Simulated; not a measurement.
# Ca_Mg (site 1) in CaMg3Si4O12 (C2), charge 0, part 2 of 2

One charge state (0) of a antisite in CaMg3Si4O12 (C2), run in a cell of 80 host atoms with 1 Mg taken out and 1 Ca put in.

Plane-wave PAW DFT, PBEsol; relaxation and single points of a defect supercell.

So far: Starting point; Relaxing the atoms, PBEsol.

**3. Single point on the relaxed structure**

Level of this step: plane-wave PAW DFT, PBEsol; single point of a neutral defect supercell on the structure relaxed with PBEsol.

Defect states can disperse in a cell of this size, so the energy is taken again at a 2×2×2 shifted mesh, on the relaxed structure. This run also reports how far each state near the gap is spread.

The sampling is now a 2×2×2 shifted mesh.

q0.point/input.yaml

```yaml
crystal:
  checkpoint: "../q0.relax.run"
  host: checkpoint
basis:
  ecutwfc: 420
  xc_grid: 2
hamiltonian:
  xc: pbesol
kpoints:
  mp_grid: { grid: [2, 2, 2], shift: [0.5, 0.5, 0.5] }
scf:
  occupations: { method: fermi_dirac, width: 0.01 }
  max_iter: 60
output:
  forces: true
  eigenvalues: true
  charged_corrections:
    epsilon: [[2.95, 0.0, 0.03], [0.0, 2.96, 0.0], [0.03, 0.0, 3.03]]
    static_epsilon: [[8.32, 0.0, -0.49], [0.0, 8.02, 0.0], [-0.49, 0.0, 7.21]]
    defect_position: [0.548145, 0.451855, 0.548145]
  eigenstates: { localisation: true }
  populations: true
  band_densities: [{ bands: [v1, v1] }, { bands: [c1, c1] }]
  write_density: true
  write_potential: true
  volumetric_format: npy
  elf: true
checkpoint:
  read: "../q0.relax.run"
  write: "../q0.point.run"
  compress: false
  write_wavefunctions: false
  write_every: 100000
```

Run with:

```sh
$ dft run input.yaml --threads 4 --pin off --max-ram 7536MiB --backend cpu --events-out ev --progress --plain --runs-dir out
```

Numbers of over 12 decimals in the logs are rounded to 6 here.

The program printed:

```text
[...]
crystal.checkpoint: the structure is that of <dir>, a `relax` run, at its step 6: its result, under pbesol at a charge of 0 e; 80 atoms read, 0 with a starting moment; crystal.structure_sha256 for this input is
[...]
Crystal: 80 atoms, lattice volume = 867.851 Å³
Basis set: ecut = 420 eV, 16945 PW (Γ), exchange–correlation on 144×144×180 points (8 copies of the dense FFT grid, shifted against one another)
Bands: 336, of which v1, the nominal top of the filled ones, is band 256 counted from 1 (255 counted from 0)
Symmetry: 1 space group operations
[...]
k-points: 4 of 8 (time reversal used)
[...]
SCF iter   5: F=-66977.323836 eV  HF=-66977.323836 eV  |F-HF|=1.08e-8  |Δ(HF+E_count)|=   7.52e-8  Δρ=2.93e-6  dr2=5.90e-8  ethr=1.95e-11  ⟨swp⟩=11.0  Hψ=8708  notcnv=0
SCF 1 converged in 5 iterations: F = -66977.323836 eV  dr2 = 5.90e-8
[...]
SCF converged after 5 iterations
Free energy (F): -66977.323836 eV
[...]
Internal energy: -66977.323836 eV  (E = F + TS)
E sigma→0 (E₀):  -66977.323836 eV
Fermi energy:    8.402943 eV
[...]
--- Forces (eV/Å), atoms counted from 1 ---
  atom   1  Ca     0.00072798     0.00434639    -0.00212481
  atom   2  Ca     0.00260187     0.00148072    -0.00741025
  [... 3 atoms left out ...]
  atom   6  Mg     0.00081673     0.00182822    -0.00798049
  atom   7  Mg     0.00139561     0.00200352     0.00715658
  [... 4 atoms left out ...]
  atom  12  Ca    -0.00020604    -0.00291390     0.00001906
  atom  13  Mg    -0.00188044    -0.00389935     0.00037118
  [... 21 atoms left out ...]
  atom  35  O     -0.00084727     0.00329204    -0.00133085
  [... 2 atoms left out ...]
  atom  38  O      0.00454529     0.00030923    -0.00423739
  [... 4 atoms left out ...]
  atom  43  O     -0.00039823     0.00282264     0.00049991
  [... 2 atoms left out ...]
  atom  46  O      0.00151580     0.00620180     0.00110363
  [... 13 atoms left out ...]
  atom  60  O     -0.00054332     0.00181962    -0.00666194
  [... 3 atoms left out ...]
  atom  64  O     -0.00053029    -0.00070954     0.00294263
  [... 16 atoms left out ...]
  max |Σ_I F_I| component: 1.93e-4 eV/Å
--- Band table (eV) ---
[...]
[... further k-points left out ...]
--- Löwdin populations: 80 sites ---
  site symbol       q [e]
     0     Ca      8.2381
     1     Ca      8.2407
  [... 3 atoms left out ...]
     5     Mg      8.4011
     6     Mg      8.4011
  [... 4 atoms left out ...]
    11     Ca      8.2728
    12     Mg      8.3610
  [... 21 atoms left out ...]
    34      O      7.0278
  [... 2 atoms left out ...]
    37      O      7.0278
  [... 4 atoms left out ...]
    42      O      7.0601
  [... 2 atoms left out ...]
    45      O      7.0601
  [... 13 atoms left out ...]
    59      O      7.0009
  [... 3 atoms left out ...]
    63      O      7.0009
  [... 16 atoms left out ...]
  spilling = 0.011832 (of n_electrons = 512.000000)
--- Band densities, each state counted as filled ---
  window                                       electrons  max residual (eV)  cut levels
  bands: [v1, v1]                               2.000000             1.9e-9           0
  bands: [c1, c1]                               2.000000             1.4e-4           0
```

The job ended after 89 s (4 threads of Arm Neoverse V2, shared host; peak memory 4.9 GiB).

Under PBEsol at a 2×2×2 shifted mesh the largest force component on this structure is 0.02 eV/Å.

From eigenstates.tsv, first k-point; energies on the run's zero. The participation number counts the atoms that a state is spread over, of 80; bands count from 0.

```tsv
spin	band	energy (eV)	occupation	participation	largest share on	share
both	250	5.600	2.00	19.0	O57	0.12
both	251	5.641	2.00	17.2	O59	0.12
both	252	5.694	2.00	15.1	O63	0.13
both	253	5.703	2.00	11.3	O49	0.18
both	254	5.748	2.00	16.6	O58	0.12
both	255	5.788	2.00	10.5	O61	0.20
both	256	11.009	0.00	63.7	Mg14	0.04
both	257	12.247	0.00	38.8	Mg13	0.07
both	258	12.437	0.00	37.2	Mg14	0.07
both	259	12.584	0.00	35.2	Mg15	0.07
both	260	12.846	0.00	53.4	Ca3	0.06
```

Under PBEsol at the first k-point of a 2×2×2 shifted mesh, the highest filled state is spread over 11 of 80 atoms, and the lowest empty one, 5.22 eV above it, is spread over 64 of 80 atoms.

Löwdin populations of the atoms near the centre, and their excess over far atoms of the same element, which can also hold differences between inequivalent host sites (the log counts sites from 0):

```tsv
atom	distance from the centre (Å)	electrons	excess
Ca12	0.01	8.273	0.034
O60	2.19	7.001	0.028
O64	2.19	7.001	0.028
O35	2.23	7.028	0.055
O38	2.23	7.028	0.055
O43	2.30	7.060	0.087
O46	2.30	7.060	0.087
Mg7	3.15	8.401	0.015
```

Smooth density of the highest filled band in the ac plane at fractional y = 0.452, through the centre, with atoms of Mg and Ca and Si and O within 0.45 Å of it.

Ten steps, logarithmic in the rise over the least value, from '_' (0.00 × 1e-2 Å⁻³) to '@' (3.65 × 1e-2 Å⁻³), each cell a mean:
```
..__..::==++****::::..__________________..--==--..____....
________::::::::==++--::________________..::--==::..______
______________..--==--::__________________..::::::..______
______________........________________________..__________
______________________..--==--::__________________________
::..__________________::==****==::::__________..______..::
----::..________________::==**@@%%++--__::----==--..__..::
::----..____________________==%%%%##++::..==++**++::__..::
..::....________::--::..____..--++++==::____::......______
________________..::--::..::----==--::..__________________
__________....______....__..--======........______________
________::--==--..____________::----......::..____________
________..==####**::__________......______..----::________
______::::::==****==..________......______..==**++--..____
______::==++--::::::..______........______..::====--..____
______..::++++--..____________....______________....______
::..__......::::..____..::--::..__________________..::----
**==..______________..::==**##++::____..::::..____::==++**
**++::________________..==##@@@@++::..__..--==--..__::--++
**##++::______..::::::....--**%%##++--..__..==++--____::==
++****==..______--++++--..__..::====::..____::==--..__..--
::--::..________..--++==--..____....____________..______..
______..::----::____::::::..____________....______________
____..::==****++..____________________..::----..____......
```
Columns run along a (10.3 Å), rows up along c (13.2 Å). Atoms in or near the plane, at fractional coordinates: Mg at (0.55, 0.05), Ca at (0.55, 0.55), Si at (0.60, 0.30), Si at (0.60, 0.81), O at (0.51, 0.23), O at (0.50, 0.75), O at (0.79, 0.18), O at (0.78, 0.68).

Smooth density of the lowest empty band in the ac plane at fractional y = 0.452, through the centre, with atoms of Mg and Ca and Si and O within 0.45 Å of it.

Values in units of 1e-2 Å⁻³, 13 rows by 16 columns, each cell a mean:
```
0.1 0.2 0.1 0.1 0.2 0.1 0.1 0.1 0.1 0.1 0.1 0.0 0.0 0.0 0.1 0.1
0.4 0.2 0.1 0.1 0.1 0.2 0.2 0.1 0.1 0.1 0.1 0.2 0.1 0.1 0.2 0.4
0.2 0.3 0.1 0.1 0.2 0.3 0.2 0.1 0.1 0.1 0.2 0.2 0.2 0.3 0.2 0.2
0.3 0.1 0.2 0.1 0.1 0.2 0.1 0.2 0.9 0.1 0.1 0.2 1.8 0.4 0.1 0.2
0.1 0.1 0.1 0.1 0.0 0.1 0.1 0.0 0.0 0.0 0.1 0.1 0.7 0.5 0.1 0.1
0.2 0.2 0.2 0.1 0.1 0.0 0.1 0.0 0.1 0.1 0.1 0.2 0.2 0.1 0.1 0.2
0.1 0.2 0.2 0.1 0.1 0.1 0.1 0.1 0.0 0.1 0.0 0.0 0.1 0.1 0.1 0.1
0.3 0.2 0.1 0.1 0.1 0.1 0.1 0.1 0.0 0.1 0.1 0.1 0.0 0.0 0.1 0.3
0.4 0.3 0.1 0.0 0.2 0.3 0.2 0.1 0.1 0.1 0.2 0.3 0.2 0.2 0.2 0.3
0.2 0.2 0.2 0.1 0.2 0.2 0.1 0.1 0.3 0.1 0.1 0.1 0.4 0.2 0.2 0.1
0.4 0.1 0.2 0.2 0.1 0.1 0.1 0.1 0.8 0.2 0.1 0.2 1.9 0.9 0.1 0.1
0.1 0.1 0.2 0.2 0.0 0.0 0.1 0.1 0.0 0.1 0.1 0.1 0.1 0.1 0.1 0.2
0.1 0.2 0.1 0.1 0.1 0.1 0.1 0.1 0.1 0.1 0.1 0.1 0.1 0.1 0.0 0.1
```
Columns run along a (10.3 Å), rows up along c (13.2 Å). Atoms in or near the plane, at fractional coordinates: Mg at (0.55, 0.05), Ca at (0.55, 0.55), Si at (0.60, 0.30), Si at (0.60, 0.81), O at (0.51, 0.23), O at (0.50, 0.75), O at (0.79, 0.18), O at (0.78, 0.68).

Electrostatic potential energy in the ac plane at fractional y = 0.452, through the centre, with atoms of Mg and Ca and Si and O within 0.45 Å of it. With pseudopotentials it is smooth inside the atoms' cores, unlike the true potential.

Ten even steps from '_' (-37 eV) to '@' (12 eV), each cell a mean:
```
@@@@%%%%%%@@##++**%%@@@@@@@@@@%%####%%%%@@%%%%%%%%%%%%%%@@
@@@@%%##**##%%####@@@@@@@@@@@@%%%%@@@@@@@@@@@@@@@@%%%%%%@@
@@@@%%##====**%%@@@@@@@@@@@@@@**++##@@@@@@@@@@@@@@@@@@@@@@
@@@@@@%%##****%%@@@@@@@@@@@@%%##++==**%%@@@@@@@@@@@@@@@@@@
@@@@@@@@@@%%%%%%@@@@@@@@@@@@%%**..____==##@@@@@@@@@@@@@@@@
@@@@@@@@@@@@@@@@@@@@@@@@@@##++++==..__..++##%%%%%%##%%%%%%
--**@@@@@@@@@@@@@@@@@@@@@@##::..==##++++++::..--##**++**==
====%%@@@@@@@@@@@@@@@@@@@@@@%%++**@@@@%%%%==____--##**++**
%%@@@@@@@@@@%%%%%%%%@@@@%%%%####%%@@@@@@@@@@##++**%%%%%%%%
@@@@@@@@@@@@@@%%%%%%@@@@%%**::..--**%%@@@@@@@@@@@@@@@@@@@@
@@@@@@@@@@@@@@@@@@@@@@@@%%**..____..++%%@@@@@@@@@@@@@@@@@@
@@@@@@@@@@@@@@@@@@@@@@@@@@%%**::____--##@@@@@@@@%%%%%%@@@@
@@@@%%%%%%@@%%++**%%@@@@@@@@@@%%****##%%@@@@%%%%%%%%%%%%@@
@@@@%%##**##%%####%%@@@@@@@@@@@@@@@@@@@@@@@@@@@@@@%%%%%%%%
@@@@%%##++++**%%@@@@@@@@@@@@@@%%%%%%@@@@@@@@@@@@@@@@@@@@@@
@@@@@@%%##**##%%%%@@@@@@@@@@%%##++**##%%@@@@@@@@@@@@@@@@@@
@@@@@@@@@@%%%%%%@@@@@@@@@@@@%%++..__..++%%@@@@@@@@@@@@@@@@
%%@@@@@@@@@@@@@@@@@@@@@@@@@@##**--____..**##%%%%%%##%%%%%%
--++@@@@@@@@@@@@@@@@@@@@@@%%--::==++--==++::..--****++**==
====##@@@@@@@@@@@@@@@@@@@@@@**----##%%%%%%==____::##**++**
%%@@@@@@@@@@%%%%%%%%@@@@@@%%%%%%%%@@@@@@@@@@##++++%%%%%%%%
@@@@@@@@@@@@@@%%%%%%%%@@%%##--::==##@@@@@@@@@@@@@@@@@@@@@@
@@@@@@@@@@@@@@@@@@@@@@@@@@##::____::##@@@@@@@@@@@@@@@@@@@@
@@@@@@@@@@@@@@%%@@@@@@@@@@%%##--__..++%%@@@@@@%%%%%%%%@@@@
```
Columns run along a (10.3 Å; values clipped at the 3rd and 97th percentile), rows up along c (13.2 Å). Atoms in or near the plane, at fractional coordinates: Mg at (0.55, 0.05), Ca at (0.55, 0.55), Si at (0.60, 0.30), Si at (0.60, 0.81), O at (0.51, 0.23), O at (0.50, 0.75), O at (0.79, 0.18), O at (0.78, 0.68).

**4. Outcome**

| Item | Value |
| --- | --- |
| charge | 0 |
| total moment | none, the run has no spin polarisation |
| energy gained in the first finished relaxation of this state as set up | 3.21 eV, from the randomly displaced start |
| largest displacement from the ideal sites | 0.18 Å |
| neighbours of Ca12 | O 2.18, O 2.18, O 2.23, O 2.23, O 2.31, O 2.31 Å |
| move of Ca12 off its site | 0.00 Å |
| highest filled state at the first k-point | spread over 11 of 80 atoms |
| lowest empty state at the first k-point | 5.22 eV above it, spread over 64 of 80 atoms |

At charge 0 the cell relaxes by 3.21 eV from its start (a figure that depends in part on that start) in its first finished relaxation; after the last one (PBEsol) atoms stand up to 0.18 Å from the ideal sites; at the first k-point the highest filled state is spread over 11 of 80 atoms and the lowest empty one lies 5.22 eV above it. place-levels (PBEsol) holds charge 0 at 0 μB, and puts (+1/0) at 0.00 eV (with band filling) and (0/−1) at 4.85 eV (with band filling) above the valence top, with a gap of 4.79 eV. The energy fell by 3.214 eV from the randomly displaced start; against the sites as typed, O60 ends farthest off, by 0.18 Å, once the mean shift is taken out. Keep in mind: PBEsol makes the gap too small and tends to spread out bound carriers.

[Logs are printed without paths, hosts, clocks, repeated set-up lines and the standing remarks that a program may print on its own settings, such as how far it seeks lower states.]

[Hosts, paths, dates, database ids (printed as entryN), source tags and the programs' standing remarks are cut or masked in the printed files.]

[A defect's name tells the site on which it was built; relaxed atoms can leave that site.]

[For some hosts the program warned that the k-mesh of the response run may be too coarse for force constants and the static dielectric constant; such warnings are not shown here.]
